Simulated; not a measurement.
# Polarisability and absorbance of two-dimensional Te2Pt (model structure), part 2 of 2

Aim: how much light one layer of Te2Pt (model structure) absorbs, and at which energies. The structure is a model built here, which may or may not match a known phase.

DFT, PBE, plane-wave PAW, default files, scalar-relativistic, independent-particle optical response without local fields.

So far. Step 3 (Ground state and bands): There is a gap, 0.76 eV on the path, so no carriers' term is needed. The cell is left with forces up to 0.01 eV/Å after its relaxation.

### Step 4. Spectrum

The spectrum is a sum over vertical transitions between filled and empty bands at the fixed density, so many empty bands are needed.

This step: DFT, PBE, plane-wave PAW, default files, scalar-relativistic, independent-particle optical response without local fields.

input.yaml reads:

```yaml
crystal:
  lattice:
    - [4.0232165229, 2.9e-09, 0.0]
    - [-2.0116082639, 3.4842077123, 0.0]
    - [0.0, 0.0, 17.78]
  atoms:
    - { symbol: Pt, position: [0.3333333333, 0.6666666667, 0.5] }
    - { symbol: Te, position: [0.0, 0.0, 0.5782213875] }
    - { symbol: Te, position: [0.6666666667, 0.3333333333, 0.4217786125] }
kpoints:
  mp_grid: { grid: [8, 8, 1] }
scf:
  occupations: { method: fixed }
hamiltonian:
  xc: pbe
  pseudopotentials: { kind: paw }
output:
  optics:
    e_range: [0, 12]
    de: 0.05
    sigma: 0.05
    nscf_kmesh: { grid: [15, 15, 1] }
    bands: { spectra_wanted_up_to: 12 }
```

Launch:

```console
dft run input.yaml --threads 4 --pin off --max-ram 8192MiB --backend cpu --events-out ev --progress --plain --runs-dir out
```

Numbers of over 12 decimals in the logs are rounded to 6 here.

What it wrote:

```text
[...]
Crystal: 3 atoms, lattice volume = 249.235 Å³
Basis set: ecut = 420 eV, 4895 PW (Γ)
Bands: 30, of which v1, the nominal top of the filled ones, is band 25 counted from 1 (24 counted from 0)
Symmetry: 12 space group operations
[...]
k-points: 10 of 64
[...]
SCF iter   1: F=—  HF=-26484.021329 eV  |F-HF|=—  |Δ(HF+E_count)|=         —  Δρ=1.91e-3  dr2=9.08e-3  ethr=1.77e-3  ⟨swp⟩=5.6  Hψ=1133  notcnv=0  defer=29
[...]
SCF iter  10: F=-26484.020567 eV  HF=-26484.020567 eV  |F-HF|=1.82e-11  |Δ(HF+E_count)|=  3.64e-12  Δρ=1.78e-8  dr2=6.08e-13  ethr=1.00e-12  ⟨swp⟩=12.2  Hψ=1265  notcnv=0
SCF 1 converged in 10 iterations: F = -26484.020567 eV  dr2 = 6.08e-13
[...]
output.optics: what the bands over the 64 summed would add to eps1, eps2 and the energy-loss function is held between a lower and an upper bound (9 Lanczos steps). eps1, eps2 and their loss function (loss_summed_bands) are given on every row as the summed bands alone make them. Along an axis, on a row where the two bounds hold the loss function to about 1 % of the greater of itself and 0.5 % of |1/eps|, its cell (loss_completed) is given, with the completed eps1 and eps2 that it is formed of (a cell that is left empty reads nan in the table and null in the record). The two bounds hold it so along every axis on all 241 rows up to 12.000 eV. [rest of the remark cut]
SCF converged after 10 iterations
Free energy (F): -26484.020567 eV
[...]
Internal energy: -26484.020567 eV  (E = F + TS)
E sigma→0 (E₀):  -26484.020567 eV
Fermi energy:    0.542844 eV
[...]
--- Band table (eV; the first three rows and the last of 10) ---
  k-point 0: bands = [... 21 lower, -1.3384, -0.0942, 0.5428, 0.5428, 2.8723, 2.8723, 4.3244, 4.6483, ... 1 higher]
  k-point 1: bands = [... 21 lower, -1.6441, 0.0319, 0.1787, 0.3895, 1.9255, 2.6675, 4.7266, 5.0566, ... 1 higher]
  k-point 2: bands = [... 21 lower, -2.1394, -0.6989, -0.1767, 0.1057, 1.3483, 2.5198, 4.4718, 5.3949, ... 1 higher]
  k-point 9: bands = [... 21 lower, -2.4540, -2.0015, -1.0925, -0.9983, 1.5166, 1.8671, 4.8910, 6.8359, ... 1 higher]
```

Elapsed: 26 s, on 4 threads of Arm Neoverse V2, shared host; peak memory 1.1 GiB; 99 s of CPU time.

This step gave:

- static polarisability along x: 12.64 Å
- onset (0.5 % absorbance, or the direct gap if higher): 1.041 eV
- strongest absorbance peak: 5.172 eV
- peak absorbance: 22.56 %
- least direct gap on the mesh: 1.041 eV
- bands summed: 64
- spectra valid up to: 17.28 eV
- program's estimate of the k-sum error in Im epsilon: 0.07 %
- electrons in the f-sum: 23.44

The absorbance of the free sheet, E ∥ x or y has structure finer than the step of the table below, so its rows give means over 0.25 eV, whole bins alone (the curve runs from 0 to 12 eV). Peaks (eV: height): 1.350: 20.8, 2.300: 14.9, 2.700: 13.9, 3.450: 15.1, 4.700: 18.8, 5.150: 22.2, 5.850: 14.7.

Table of absorbance of the free sheet, E ∥ x or y by photon energy; means over each step:

| photon energy (eV) | absorbance of the free sheet, E ∥ x or y (%) |
| --- | --- |
| 0.75 | 5.6e-5 |
| 1.00 | 4.26 |
| 1.25 | 14.7 |
| 1.50 | 16.1 |
| 1.75 | 12.5 |
| 2.00 | 10.3 |
| 2.25 | 12.7 |
| 2.50 | 11.9 |
| 2.75 | 11.4 |
| 3.00 | 7.97 |
| 3.25 | 9.30 |
| 3.50 | 10.5 |
| 3.75 | 5.37 |
| 4.00 | 4.89 |
| 4.25 | 5.23 |
| 4.50 | 10.1 |
| 4.75 | 16.1 |
| 5.00 | 16.0 |
| 5.25 | 19.1 |
| 5.50 | 14.9 |
| 5.75 | 12.8 |
| 6.00 | 12.2 |
| 6.25 | 8.55 |
| 6.50 | 6.63 |
| 6.75 | 5.42 |
| 7.00 | 6.27 |
| 7.25 | 5.14 |
| 7.50 | 4.89 |
| 7.75 | 4.53 |
| 8.00 | 5.53 |
| 8.25 | 6.72 |
| 8.50 | 7.88 |
| 8.75 | 8.43 |
| 9.00 | 7.73 |
| 9.25 | 7.94 |
| 9.50 | 9.00 |
| 9.75 | 9.86 |
| 10.00 | 11.2 |
| 10.25 | 10.0 |
| 10.50 | 8.22 |
| 10.75 | 8.67 |
| 11.00 | 8.29 |
| 11.25 | 8.02 |
| 11.50 | 6.46 |
| 11.75 | 7.51 |

Im polarisability per area, E ∥ x or y against photon energy; read off at these points:

| photon energy (eV) | Im polarisability per area, E ∥ x or y (Å) |
| --- | --- |
| 0.750 | 0 |
| 1.000 | 3.62 |
| 1.250 | 20.6 |
| 1.350 | 31.2 |
| 1.500 | 19.0 |
| 1.750 | 13.0 |
| 2.000 | 8.82 |
| 2.250 | 11.9 |
| 2.300 | 12.0 |
| 2.500 | 8.40 |
| 2.750 | 7.68 |
| 3.000 | 4.43 |
| 3.250 | 4.76 |
| 3.450 | 8.19 |
| 3.500 | 5.83 |
| 3.750 | 1.96 |
| 4.000 | 1.97 |
| 4.250 | 1.89 |
| 4.500 | 3.32 |
| 4.650 | 7.94 |
| 4.750 | 6.39 |
| 5.000 | 5.93 |
| 5.150 | 8.88 |
| 5.250 | 6.78 |
| 5.500 | 5.16 |
| 5.750 | 3.84 |
| 6.000 | 3.63 |
| 6.250 | 2.24 |
| 6.500 | 1.66 |
| 6.750 | 1.32 |
| 7.000 | 1.63 |
| 7.250 | 1.13 |
| 7.500 | 1.11 |
| 7.750 | 0.912 |
| 8.000 | 1.28 |
| 8.250 | 1.50 |
| 8.500 | 1.62 |
| 8.750 | 1.64 |
| 9.000 | 1.48 |
| 9.250 | 1.45 |
| 9.500 | 1.67 |
| 9.750 | 1.74 |
| 10.000 | 2.10 |
| 10.250 | 1.71 |
| 10.500 | 1.33 |
| 10.750 | 1.39 |
| 11.000 | 1.31 |
| 11.250 | 1.34 |
| 11.500 | 0.923 |
| 11.750 | 1.10 |
| 12.000 | 1.04 |

Table of Re polarisability per area, E ∥ x or y by photon energy:

photon energy (eV), Re polarisability per area, E ∥ x or y (Å) and a bar from the least value:
```
     0.00       12.6 ###############
     0.25       12.9 ###############
     0.50       14.0 ################
     0.75       16.6 ###################
     1.00       29.6 ##############################
     1.25       21.0 ######################
     1.50        0.9 #####
     1.75       -0.1 ####
     2.00       -0.5 ###
     2.25        2.7 ######
     2.50       -1.9 ##
     2.75       -3.7 #
     3.00       -1.2 ###
     3.25        0.3 ####
     3.50       -4.4 
     3.75       -0.6 ###
     4.00       -0.2 ####
     4.25        2.0 ######
     4.50        3.6 #######
     4.75        0.0 ####
     5.00        1.4 #####
     5.25       -2.6 ##
     5.50       -3.0 #
     5.75       -1.9 ##
     6.00       -2.7 #
     6.25       -2.8 #
     6.50       -2.6 ##
     6.75       -1.8 ##
     7.00       -1.2 ###
     7.25       -1.5 ###
     7.50       -1.0 ###
     7.75       -0.8 ###
     8.00       -0.3 ####
     8.25       -0.1 ####
     8.50       -0.5 ###
     8.75       -0.3 ####
     9.00       -0.7 ###
     9.25       -0.1 ####
     9.50       -0.4 ####
     9.75       -0.4 ###
    10.00       -0.8 ###
    10.25       -1.2 ###
    10.50       -0.9 ###
    10.75       -0.9 ###
    11.00       -1.0 ###
    11.25       -1.1 ###
    11.50       -0.9 ###
    11.75       -0.9 ###
    12.00       -1.0 ###
```

### Step 5. Static response with local fields

A static field by perturbation theory: the induced potential is included, and the Born charges come with it.

This step: DFT, PBE, plane-wave PAW, default files, scalar-relativistic, static field response by perturbation theory with local fields.

input.yaml, the sections that differ from step 4:

```yaml
crystal:
  lattice:
    - [4.0232165229, 2.9e-09, 0.0]
    - [-2.0116082639, 3.4842077123, 0.0]
    - [0.0, 0.0, 17.78]
  atoms:
    - { symbol: Pt, position: [0.3333333333, 0.6666666667, 0.5] }
    - { symbol: Te, position: [0.0, 0.0, 0.5782213875] }
    - { symbol: Te, position: [0.6666666667, 0.3333333333, 0.4217786125] }
  periodic: [true, true, false]
dielectric: {}
# kpoints, scf, hamiltonian: as in step 4
# output: removed
```

What it wrote:

```text
[...]
Warning: crystal.symmetry: narrowed to the stabiliser of the run's FFT grids — unitary ops 12 → 6. A dielectric: run reduces its k-points by its symmetry operations and, unless it solves one direction alone, fills in the field directions that it does not solve by them, which is exact only for operations that map its FFT grids onto themselves: under any other, a row that it fills in would bear another direction's share of the grids' error, or an atom's Born charges a like atom's. Excluded: 6 operations. The run can therefore solve more perturbations, solve them on more k-points, or both, and cost more. [rest of the remark cut]
[...]
Crystal: 3 atoms, lattice volume = 411.604 Å³
Basis set: ecut = 420 eV, 8103 PW (Γ), exchange–correlation on 54×54×400 points (8 copies of the dense FFT grid, shifted against one another)
Bands: 30, of which v1, the nominal top of the filled ones, is band 25 counted from 1 (24 counted from 0)
Symmetry: 12 space group operations
k-points: 21 of 64 (irreducible under 2 space group operations, time reversal used)
[...]
SCF iter   1: F=—  HF=-26484.023817 eV  |F-HF|=—  |Δ(HF+E_count)|=         —  Δρ=1.44e-3  dr2=8.19e-3  ethr=1.77e-3  ⟨swp⟩=7.6  Hψ=3032  notcnv=0  defer=62
[...]
SCF iter   9: F=-26484.020543 eV  HF=-26484.020543 eV  |F-HF|=2.76e-10  |Δ(HF+E_count)|=   1.01e-9  Δρ=5.56e-8  dr2=9.04e-12  ethr=1.00e-12  ⟨swp⟩=20.7  Hψ=4084  notcnv=0
SCF 1 converged in 9 iterations: F = -26484.020543 eV  dr2 = 9.04e-12
[...]
DFPT response loops at Γ: preconditioner auto → none (the input reference at scf.mixing.eps_inf says where Resta's filter doesn't serve); β = 0.50; Broyden in place of MSR1
── the response to a field inside a basis, on 14×14×1 k-points: an SCF that follows is theirs, and a resumed run solves both again ──
Bands: 26, of which v1, the nominal top of the filled ones, is band 25 counted from 1 (24 counted from 0)
k-points: 56 of 196 (irreducible under 2 space group operations, time reversal used)
[...]
Eigensolver: Dense (56 Hₖ)
SCF iter   1: F=—  HF=-26484.002541 eV  |F-HF|=—  |Δ(HF+E_count)|=         —  Δρ=1.01e-4  dr2=2.48e-5  ethr=1.00e-1
[...]
SCF iter   4: F=-26484.002541 eV  HF=-26484.002541 eV  |F-HF|=1.52e-7  |Δ(HF+E_count)|=   2.36e-7  Δρ=3.49e-6  dr2=8.20e-8  ethr=8.09e-9
SCF 1 converged in 4 iterations: F = -26484.002541 eV  dr2 = 8.20e-8
[...]
SCF converged after 9 iterations
Free energy (F): -26484.020543 eV
[...]
Internal energy: -26484.020543 eV  (E = F + TS)
E sigma→0 (E₀):  -26484.020543 eV
Fermi energy:    -4.770109 eV
[...]
--- Band table (eV; the first three rows and the last of 21) ---
  k-point 0: bands = [... 21 lower, -6.6514, -5.4072, -4.7701, -4.7701, -2.4406, -2.4406, -0.9704 (-0.9709°), -0.6826, ... 1 higher]
  k-point 1: bands = [... 21 lower, -6.9571, -5.2810, -5.1343, -4.9234, -3.3875, -2.6454, -0.5536 (-0.5548°), -0.3145, ... 1 higher]
  k-point 2: bands = [... 21 lower, -7.4524, -6.0118, -5.4897, -5.2072, -3.9647, -2.7931, -0.8412 (-0.8412°), 0.1069, ... 1 higher]
  k-point 20: bands = [... 21 lower, -7.6478, -7.0330, -6.6860, -5.7405, -3.9796, -3.1906, -0.2942, 0.6511, ... 1 higher]
  ° read free of the cell's end (the report's vacuum.weakly_bound_levels)
--- Dielectric response (ions clamped): 3 representative field directions + reference, inside a basis on a mesh of 196 k-points (Σ response iterations 15) ---
  ε∞ (high-frequency dielectric tensor):
        6.031493    -0.000000     0.000000
        0.000000     6.031493    -0.000000
        0.000000    -0.000000     1.188231
  α∞ (the layer's polarisability for a field applied outside it; Å, Gaussian; ε∞ is over the cell's 29.363 Å):
       11.756795    -0.000000     0.000000
        0.000000    11.756795    -0.000000
        0.000000    -0.000000     0.439829
  Born effective charges Z* (e; rows j = field, columns β = displacement):
    site 0:
         1.47668    0.00000   -0.00000
         0.00000    1.47668   -0.00000
         0.00000   -0.00000   -0.05209
    site 1:
        -0.73834   -0.00000    0.00000
        -0.00000   -0.73834    0.00000
         0.00000    0.00000    0.02604
    site 2:
        -0.73834   -0.00000    0.00000
        -0.00000   -0.73834    0.00000
        -0.00000    0.00000    0.02604
  Z* charge neutrality: 2.842e-3 e pre-enforcement
  solved inside a basis spanned on kpoints, on 14×14×1 k-points, its susceptibility summed on 16×16×2: ε∞ is read to err by 2.3e-2, Z* by 2.2e-2 e (field_mesh: kpoints solves on kpoints); Z* is corrected for what the basis lacks
```

Wall time 66 s (4 threads); peak memory 1.8 GiB; 4.2 min of CPU time.

Read-outs, printed or worked out from the files:

| Item | Value |
| --- | --- |
| static polarisability along x | 11.76 Å |

Polarisability per area with local fields (Å):

```
11.76  0.00  0.00
 0.00 11.76  0.00
 0.00  0.00  0.44
```

Diagonal elements. Born, by row:

```
atom  Z*xx (e)  Z*yy (e)  Z*zz (e)
 Pt1     1.477     1.477    -0.052
 Te2    -0.738    -0.738     0.026
 Te3    -0.738    -0.738     0.026
```

The principal values of the polarisability per area with local fields are 0.44, 11.76 and 11.76 Å.

### Step 6. Outcome

```json
{
 "gap on the path": "0.757 eV",
 "least direct gap on the path": "1.04 eV",
 "static polarisability along x": "12.6 Å",
 "onset (0.5 % absorbance, or the direct gap if higher)": "1.04 eV",
 "strongest absorbance peak": "5.17 eV",
 "peak absorbance": "22.6 %",
 "static polarisability along x (static response with local fields)": "11.8 Å"
}
```

**Reading.** At this level (PBE, independent particles) the Te2Pt sheet has a static in-plane polarisability of 12.64 Å (11.76 Å with local fields) and absorbs 14.5 % of green light at normal incidence. The gap is indirect (0.76 eV), so absorption without phonons can begin only at the direct gap of 1.04 eV. Lines 0.05 eV wide carry a tail of absorption under the direct gap, past the threshold already at 0.96 eV. In the base run the highest peak of the absorbance is 22.6 % of normally incident light, at 5.17 eV (E ∥ x, up to 12 eV). With local fields and the functional's kernel the static response is 11.8 against 12.6 for independent particles (-7 %). In the base spectrum excitons and phonon-assisted transitions are missing, and so are local fields; PBE gaps are as a rule too small, which pulls the onset down and the polarisability up. In the base run ε includes the program's bounded estimate of what the bands above those summed add. Spin-orbit coupling is left out although heavy atoms are present. In the base run the cell is 17.8 Å high, and the in-plane polarisability is (ε − 1) times that height over 4π; a run in another cell uses its own height.

[Logs are printed without paths, hosts, clocks, repeated set-up lines and the standing remarks that a program may print on its own settings, such as how far it seeks lower states.]

[Hosts, paths, dates, database ids (printed as entryN), source tags and the programs' standing remarks are cut or masked in the printed files.]
